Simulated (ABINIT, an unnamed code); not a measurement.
# RbHO (P2_1/m): G0W0 with ABINIT, start to end, part 3 of 3

Wanted: ground state, empty states, screening and self-energy for RbHO (P2_1/m).

ABINIT 10.8.3; LDA and many-body steps on it, plane waves. Known limits of the many-body steps: not at the basis limit; no spin-orbit coupling; coarse k mesh.

So far. Step 3 (Bands along the symmetry lines): The gap is 3.002 eV, as in the run before at this level. Step 4 (Empty states on the mesh, 2×2×2 mesh, 71 bands): On this mesh the gap is 3.002 eV.

## (5) Screening, 2×2×2 mesh, 65 bands, screening to 98 eV

The RPA dielectric matrix is built and inverted for each q.

This step: RPA screening on LDA, plane waves, norm-conserving pseudopotentials.

run.abi

```
acell 3*1.0 Angstrom
rprim 
  4.172359117500 0.000000000000 0.000000000000
  0.000000000000 4.156202050000 0.000000000000
  -1.455681873500 0.000000000000 5.771725941300
ntypat 3
znucl 37 1 8
natom 6
typat 1 1 2 2 3 3
xred 
  0.173336760000 0.250000000000 0.288281310000
  0.826663240000 0.750000000000 0.711718690000
  0.477848900000 0.250000000000 0.922349690000
  0.522151100000 0.750000000000 0.077650310000
  0.329041530000 0.250000000000 0.769892590000
  0.670958470000 0.750000000000 0.230107410000
pp_dirpath "pseudos"
pseudos "Rb.upf, H.upf, O.upf"
ecut 36
ngkpt 2 2 2
nshiftk 1
shiftk 0 0 0
kptopt 1
chksymbreak 0
istwfk *1
occopt 1
irdwfk 1
optdriver 3
nband 65
ecuteps 3.6
inclvkb 2
awtr 1
symchi 1
indata_prefix "in"
outdata_prefix "out"
tmpdata_prefix "tmp"
```

Command:

```console
> OMP_NUM_THREADS=1 mpirun -n 4 abinit run.abi > log
```

Numbers of over 12 decimals in the logs are rounded to 6 here.

The program printed:

```text
.Version 10.8.3 of ABINIT. v10.8.2 released Aug 2026.

 Symmetries : space group P2_1/m (# 11); Bravais mP (primitive monocl.)
[... echo of the input left out ...]
== DATASET  1 ==================================================================
-   mpi_nproc: 4, omp_nthreads: 1 (-1 if OMP is not activated)

--- !DatasetInfo
iteration_state: {dtset: 1, }
dimensions: {natom: 6, nkpt: 8, mband: 65, nsppol: 1, nspinor: 1, nspden: 1, mpw: 7000, }
cutoff_energies: {ecut:  36.0, pawecutdg:  -1.0, }
electrons: {nelect:   3.20000000E+01, charge:   0.00000000E+00, occopt:   1.00000000E+00, tsmear:   1.00000000E-02, }

 SCREENING: Calculation of the susceptibility and dielectric matrices

 Based on a program developped by R.W. Godby, V. Olevano, G. Onida, and L. Reining.
 Incorporated in ABINIT by V. Olevano, G.-M. Rignanese, and M. Torrent.
.Using double precision arithmetic ; gwpc =  8

[... cell and pseudopotentials left out ...]
--------------------------------------------------------------------------------

 ==== K-mesh for the wavefunctions ====
 Number of points in the irreducible wedge :     8
[... list of points left out ...]
 Together with  4 symmetry operations and time-reversal symmetry
 yields     8 points in the full Brillouin Zone.

 ==== Q-mesh for the screening function ====
 Number of points in the irreducible wedge :     8
[... list of points left out ...]
 Together with  4 symmetry operations and time-reversal symmetry
 yields     8 points in the full Brillouin Zone.

 setmesh: FFT mesh size selected  =    30x   30x   40
          total number of points  =        36000

 vcoul_init : cutoff-mode = AUXILIARY_FUNCTION
 q-points for optical limit:   1
     1)      0.000010    0.000020    0.000030

- screening: taking advantage of time-reversal symmetry
- Maximum band index for partially occupied states nbvw = 16
- Remaining bands to be divided among processors   nbcw = 49
- Number of bands treated by each node ~12

 Number of electrons calculated from density =   32.0000; Expected =   32.0000
 average of density, n =  0.047377
 r_s =    1.7144
 omega_plasma =   20.9962 [eV]

 calculating chi0 at frequencies [eV] :
  1    0.000000E+00    0.000000E+00
  2    0.000000E+00    2.099618E+01

--------------------------------------------------------------------------------
  q-point number  1        q = ( 0.000000, 0.000000, 0.000000) [r.l.u.]
--------------------------------------------------------------------------------
[... chi0 elements left out ...]
 For q-point:  0.000010 0.000020 0.000030
  dielectric constant =   2.5319
  dielectric constant without local fields =   2.8572

  Average fulfillment of the sum rule on Im[epsilon] for q-point    1 :     49.57  [%]
[... wings left out ...]
  q-point number  2        q = ( 0.500000, 0.000000, 0.000000) [r.l.u.]
--------------------------------------------------------------------------------
[... chi0 elements left out ...]
  Average fulfillment of the sum rule on Im[epsilon] for q-point    2 :     57.55  [%]

 [... 6 further q-points ...]
```

Numbers from this step:

```
ε∞ with local fields, on this mesh, along the program's q direction : 2.532
the same without local fields                                       : 2.857
plasma frequency                                                    : 21.00 eV
plane waves in the screening matrix                                 : 227
```

Local fields lower ε∞ by 11 %. On a Γ-centred mesh this coarse the value itself is usually too large, while a short band sum pulls it down.

## (6) Self-energy, 2×2×2 mesh, 65 bands, screening to 98 eV

The self-energy is evaluated for the states that the input lists, and the levels follow from it, in one-shot runs by the linearised quasiparticle equation.

This step: G0W0 on LDA, plane waves, norm-conserving pseudopotentials.

run.abi, as its differences from that of step 5:

```diff
@@ -27,8 +27,17 @@
 irdwfk 1
-optdriver 3
+optdriver 4
 nband 65
+gwcalctyp 0
+ecutsigx 36
+symsigma 1
+nkptgw 2
+kptgw 
+  0.0000000000 0.0000000000 0.5000000000
+  0.0000000000 0.0000000000 0.0000000000
+bdgw 
+  15 18
+  15 18
 ecuteps 3.6
-inclvkb 2
-awtr 1
-symchi 1
+irdscr 1
+ppmodel 1
 indata_prefix "in"
```

The program printed:

```text
.Version 10.8.3 of ABINIT. v10.8.2 released Aug 2026.

 Symmetries : space group P2_1/m (# 11); Bravais mP (primitive monocl.)
[... echo of the input left out ...]
== DATASET  1 ==================================================================
-   mpi_nproc: 4, omp_nthreads: 1 (-1 if OMP is not activated)

--- !DatasetInfo
iteration_state: {dtset: 1, }
dimensions: {natom: 6, nkpt: 8, mband: 65, nsppol: 1, nspinor: 1, nspden: 1, mpw: 7000, }
cutoff_energies: {ecut:  36.0, pawecutdg:  -1.0, }
electrons: {nelect:   3.20000000E+01, charge:   0.00000000E+00, occopt:   1.00000000E+00, tsmear:   1.00000000E-02, }

 SIGMA: Calculation of the GW corrections

 Based on a program developped by R.W. Godby, V. Olevano, G. Onida, and L. Reining.
 Incorporated in ABINIT by V. Olevano, G.-M. Rignanese, and M. Torrent.
.Using double precision arithmetic ; gwpc =  8

[... cell and pseudopotentials left out ...]
--------------------------------------------------------------------------------

 ==== K-mesh for the wavefunctions ====
 Number of points in the irreducible wedge :     8
[... list of points left out ...]
 Together with  4 symmetry operations and time-reversal symmetry
 yields     8 points in the full Brillouin Zone.

 ==== Q-mesh for screening function ====
 Number of points in the irreducible wedge :     8
[... list of points left out ...]
 Together with  4 symmetry operations and time-reversal symmetry
 yields     8 points in the full Brillouin Zone.

 vcoul_init : cutoff-mode = AUXILIARY_FUNCTION
 q-points for optical limit:   1
     1)      0.000010    0.000020    0.000030
 setmesh: FFT mesh size selected  =    45x   48x   64
          total number of points  =       138240

 Number of electrons calculated from density =   32.0000; Expected =   32.0000
 average of density, n =  0.047377
 r_s =    1.7144
 omega_plasma =   20.9962 [eV]

 === KS Band Gaps ===
  >>>> For spin  1
   Minimum direct gap =   3.0625 [eV], located at k-point      :   0.0000  0.0000  0.0000
   Fundamental gap    =   3.0020 [eV], Top of valence bands at :   0.0000  0.0000  0.5000
                                       Bottom of conduction at :   0.0000  0.0000  0.0000
 SIGMA fundamental parameters:
 PLASMON POLE MODEL  1
 number of plane-waves for SigmaX                 6961
 number of plane-waves for SigmaC and W            227
 number of plane-waves for wavefunctions          6961
 number of bands                                    65
 number of independent spin polarizations            1
 number of spinorial components                      1
 number of k-points in IBZ                           8
 number of q-points in IBZ                           8
 number of symmetry operations                       4
 number of k-points in BZ                            8
 number of q-points in BZ                            8
 number of frequencies for dSigma/dE                 9
 frequency step for dSigma/dE [eV]                0.25
 number of omega for Sigma on real axis              0
 max omega for Sigma on real axis  [eV]           0.00
 zcut for avoiding poles [eV]                     0.10

 EPSILON^-1 parameters (SCR file):
 dimension of the eps^-1 matrix on file            227
 dimension of the eps^-1 matrix used               227
 number of plane-waves for wavefunctions          6961
 number of bands                                    65
 number of q-points in IBZ                           8
 number of frequencies                               2
 number of real frequencies                          1
 number of imag frequencies                          1

 matrix elements of self-energy operator (all in [eV])

 Perturbative Calculation

--- !SelfEnergy_ee
iteration_state: {dtset: 1, }
kpoint     : [   0.000,    0.000,    0.500, ]
spin       : 1
KS_gap     :    4.617
QP_gap     :    7.374
Delta_QP_KS:    2.757
data: !SigmaeeData |
     Band     E0 <VxcDFT>   SigX SigC(E0)      Z dSigC/dE  Sig(E)    E-E0       E
       15  -0.578 -18.068 -23.570   4.423   0.791  -0.264 -18.922  -0.854  -1.432
       16  -0.263 -18.622 -24.108   4.490   0.791  -0.264 -19.409  -0.787  -1.050
       17   4.354 -10.428  -5.469  -2.673   0.862  -0.161  -8.458   1.970   6.324
       18   4.969  -9.196  -4.462  -2.668   0.870  -0.149  -7.398   1.798   6.767

--- !SelfEnergy_ee
iteration_state: {dtset: 1, }
kpoint     : [   0.000,    0.000,    0.000, ]
spin       : 1
KS_gap     :    3.063
QP_gap     :    5.584
Delta_QP_KS:    2.522
data: !SigmaeeData |
     Band     E0 <VxcDFT>   SigX SigC(E0)      Z dSigC/dE  Sig(E)    E-E0       E
       15  -0.412 -18.370 -23.854   4.433   0.792  -0.263 -19.203  -0.833  -1.246
       16  -0.323 -18.542 -24.059   4.510   0.790  -0.266 -19.337  -0.796  -1.119
       17   2.739  -9.012  -4.345  -2.689   0.872  -0.146  -7.286   1.726   4.465
       18   4.797  -8.030  -3.254  -2.622   0.878  -0.138  -6.138   1.892   6.689

== END DATASET(S) ==============================================================
================================================================================

 -outvars: echo values of variables after computation  --------
           etotal      0.0000000000E+00
            nband          65
             nkpt           8
          spgroup          11
 [... the other variables as echoed above ...]

 Calculation completed.
```

This step gave:

```
G0W0 gap on the points computed              : 5.515 eV
starting gap on the mesh                     : 3.002 eV
k of the valence top                         : 0, 0, 0.5
k of the conduction bottom                   : 0, 0, 0
Z at the valence top                         : 0.791
Z at the conduction bottom                   : 0.872
least direct G0W0 gap on the computed points : 5.584 eV
```

The gap on the mesh goes from 3.00 eV to 5.51 eV, a correction of +2.51 eV.

Limits: finite bands, cutoff and mesh; no spin-orbit coupling; coarse k mesh. v1 is the top filled band, c1 the lowest empty one. Levels before and after the correction, in eV, zero at the valence-band top of each column:

|  | conduction bottom | valence top |
| --- | --- | --- |
| Kohn-Sham | 3.00 | 0.00 |
| G0W0 | 5.51 | 0.00 |

|  | level | energy (eV) |
| --- | --- | --- |
| Kohn-Sham | (0 0 0.5) v2 | -0.315 |
| Kohn-Sham | (0 0 0.5) v1 | 0.000 |
| Kohn-Sham | (0 0 0.5) c1 | 4.617 |
| Kohn-Sham | (0 0 0.5) c2 | 5.231 |
| Kohn-Sham | Γ v2 | -0.150 |
| Kohn-Sham | Γ v1 | -0.060 |
| Kohn-Sham | Γ c1 | 3.002 |
| Kohn-Sham | Γ c2 | 5.060 |
| G0W0 | (0 0 0.5) v2 | -0.382 |
| G0W0 | (0 0 0.5) v1 | 0.000 |
| G0W0 | (0 0 0.5) c1 | 7.374 |
| G0W0 | (0 0 0.5) c2 | 7.817 |
| G0W0 | Γ v2 | -0.196 |
| G0W0 | Γ v1 | -0.069 |
| G0W0 | Γ c1 | 5.515 |
| G0W0 | Γ c2 | 7.739 |

## (8) What came out

* LDA gap: 3.00 eV, indirect
* G0W0 gap on the mesh: 5.51 eV
* GW settings: 2×2×2 mesh, 65 bands, screening to 98 eV, Godby-Needs plasmon pole
* known limits: not at the basis limit; no spin-orbit coupling; coarse k mesh

**Reading.** G0W0 moves the gap on the mesh from 3.00 eV to 5.51 eV (+2.51 eV), with Z of 0.79 and 0.87 at the edges. Local fields lower the RPA ε∞ on this mesh from 2.86 to 2.53; a Γ-centred mesh this coarse tends to raise both, most where the direct gap is narrow, while a short band sum lowers them. Only 2 of the mesh's irreducible points were corrected, so a valley elsewhere could overtake. The dearest step here is «ground state». Bands and cutoff are finite, so the gap is not at the basis limit. The miss can reach some tenths of an eV and take either sign; the mesh is an error of its own. In the G0W0 run levels were corrected at 2 k points alone, so a gap called «on the mesh» is the least over those, and an edge elsewhere would be missed. The 2×2×2 mesh is coarse for this cell, which bears on the long-range parts of exchange and screening. The many-body steps are scalar-relativistic: spin-orbit coupling is not in them.

[Paths, hosts, dates, memory and timing lines, banners, echoed tables and standing remarks are left out of the program output.]

[Logs are printed without paths, hosts, clocks, repeated set-up lines and the standing remarks that a program may print on its own settings, such as how far it seeks lower states.]

[Runs of the session that timed out or met a known fault of the program may be left out.]

[Hosts, paths, dates, database ids (printed as entryN), source tags and the programs' standing remarks are cut or masked in the printed files.]

[G0W0 gaps are taken among the corrected bands and points alone; a level outside them can change the order at an edge.]

[Where the unnamed code stands beside ABINIT at settings called matched, ABINIT's density can come from a denser mesh and the files from another edition; pairs whose starting gaps differed by over 0.03 eV were left out, so agreement reads better than it is.]
